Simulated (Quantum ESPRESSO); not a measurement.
# Li2O: pressure against volume, fitted and tested on a withheld row

System: Li2O, 2 Li and 1 O in the cell, space group Fm-3m. From the study “Li2O (Fm-3m): a mode Grüneisen parameter, worked out”.

Method: DFT LDA, scalar-relativistic, plane waves, JTH PAW pseudopotentials (Quantum ESPRESSO 7.5). Settings shared by all rows: cutoff 60 Ry, 8×8×8 k-mesh, fixed occupations, SCF threshold 1.00e-12 Ry.

Each row is one run; the cell is scaled evenly and the fractional positions agree within 0.0002.

Results; the value marked ? is withheld (times on 4 MPI ranks of Arm Neoverse V1, shared host):

| volume (Å³/atom) | pressure (GPa) | time |
| --- | --- | --- |
| 7.1859 | 6.22 | 3 s |
| 7.4153 | 2.69 | 3.1 s |
| 7.6446 | -0.34 | 3.2 s |
| 7.874 | ? | 3.1 s |
| 8.1033 | -5.20 | 3 s |

Q: Choose a law, fit it, and give the withheld pressure (volume = 7.874 Å³/atom).

**Law.** The bulk modulus is B = −dP/d ln V, and it changes with volume, so the pressure is fitted as a parabola in u = ln(V/7.6446). In symbols, P = c0 + c1 u + c2 u², with pressure in GPa.

**Fit.** Least squares on 4 rows gives c0 = -0.34816, c1 = -94.3176 and c2 = 190.147.

| volume (Å³/atom) | u | computed | fit | computed − fit |
| --- | --- | --- | --- | --- |
| 7.1859 | -0.061879 | 6.22 | 6.216 | 0.004 |
| 7.4153 | -0.030454 | 2.69 | 2.701 | -0.011 |
| 7.6446 | 0 | -0.34 | -0.348 | 0.008 |
| 8.1033 | 0.058272 | -5.20 | -5.199 | -0.001 |

At V = 7.6446, where u = 0, the slope gives B = −dP/d ln V = 94.3 GPa. The fit crosses zero pressure at u = -0.00366, V = 7.617 Å³/atom.

**Prediction.** At volume = 7.874 Å³/atom, u = 0.029567, so the law predicts -2.971 GPa. The computed value is -2.96 GPa, 0.011 above the prediction (0.4 % of it). The row lies between fitted rows, so this is an interpolation.

[Hosts, paths, dates, database ids (printed as entryN), source tags and the programs' standing remarks are cut or masked in the printed files.]
